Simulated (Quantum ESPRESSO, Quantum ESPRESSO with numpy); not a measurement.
# AlN: strain of the first free axis against imposed strain, fitted and tested on a withheld row

The database entry behind the starting cell differs from later determinations by our own check (inner coordinate u about 0.002 short), so it need not match the best structure at ambient conditions.

System: AlN, 2 Al and 2 N in the cell. From the study “AlN under biaxial strain, [001] free”.

Method: DFT PBE, spin-orbit coupling, plane waves, PseudoDojo fully relativistic norm-conserving pseudopotentials, table fr-pbe-0.4-standard (Quantum ESPRESSO 7.5). Settings shared by all rows: cutoff 84 Ry, 6×6×4 k-mesh. Under compression the gap changes by +125 meV for each per cent of compression (line through 5 points, worst residual 41 meV). Under tension the gap changes by -198 meV for each per cent of tension (line through 5 points, worst residual 2 meV). Semilocal functionals usually give gaps that are too small, and light masses that are too light along with them.

In-plane strain imposed, axis [001] free.

Computed values, one withheld:

```csv
imposed strain,strain of the first free axis
-0.03,0.01539
-0.02,0.01044
-0.01,?
-0.005,0.00271
0,0.00000
0.005,-0.00271
0.01,-0.00553
0.02,-0.01144
0.03,-0.01778
```

Fit the rows given and predict the strain of the first free axis at imposed strain = -0.01.

**Law.** Within linear elasticity a free axis answers in proportion to the imposed strain x; a constant takes up the residual stress of the start and a quadratic term the anharmonic part. In symbols, η = c0 + c1 x + c2 x².

**Fit.** Least squares on 8 rows gives c0 = 4.4789e-5, c1 = -0.55061 and c2 = -1.37172.

```csv
imposed strain,computed,fit,computed − fit
-0.03,0.01539,0.015329,0.000061
-0.02,0.01044,0.010508,-0.000068
-0.005,0.00271,0.002764,-0.000054
0,0.00000,0.000045,-0.000045
0.005,-0.00271,-0.002743,0.000033
0.01,-0.00553,-0.005598,0.000068
0.02,-0.01144,-0.011516,0.000076
0.03,-0.01778,-0.017708,-0.000072
```

The ratio is c1 = -0.551.

**Prediction.** At imposed strain = -0.01 the law predicts 0.005414. The computed value is 0.00533, 0.000084 below the prediction (1.5 % of it). The row lies between fitted rows, so this is an interpolation. The miss is 1.4 times the rms residual of the fit, 0.000061.

Wall times in the study that this comes from, which may hold more runs than are used here (Quantum ESPRESSO's pw.x, PBE, spin-orbit, AlN, 4 atoms, cutoff 84 Ry), all on 8 MPI ranks of Intel Xeon at 2.60GHz (Ice Lake), shared host:

| run | k-mesh | dense mesh | runs | wall time |
| --- | --- | --- | --- | --- |
| SCF | 6×6×4 | – | 2 | 11 to 14 s each |
| cell relaxation | 6×6×4 | – | 1 | 56 s |
| relaxation of atoms | 6×6×4 | – | 21 | 15 to 38 s each |
| states at fixed density | 18×18×8 | 18×18×8 | 9 | 58 to 62 s each |
| bands at fixed density | – | – | 20 | 7.4 to 56 s each |

Each time is that of one step. Some steps read the files of earlier runs, which need not all be listed here.

[Launcher and loader lines and one remark on files are left out of these logs.]

[Logs are printed without paths, hosts, clocks, repeated set-up lines and the standing remarks that a program may print on its own settings, such as how far it seeks lower states.]

[Hosts, paths, dates, database ids (printed as entryN), source tags and the programs' standing remarks are cut or masked in the printed files.]
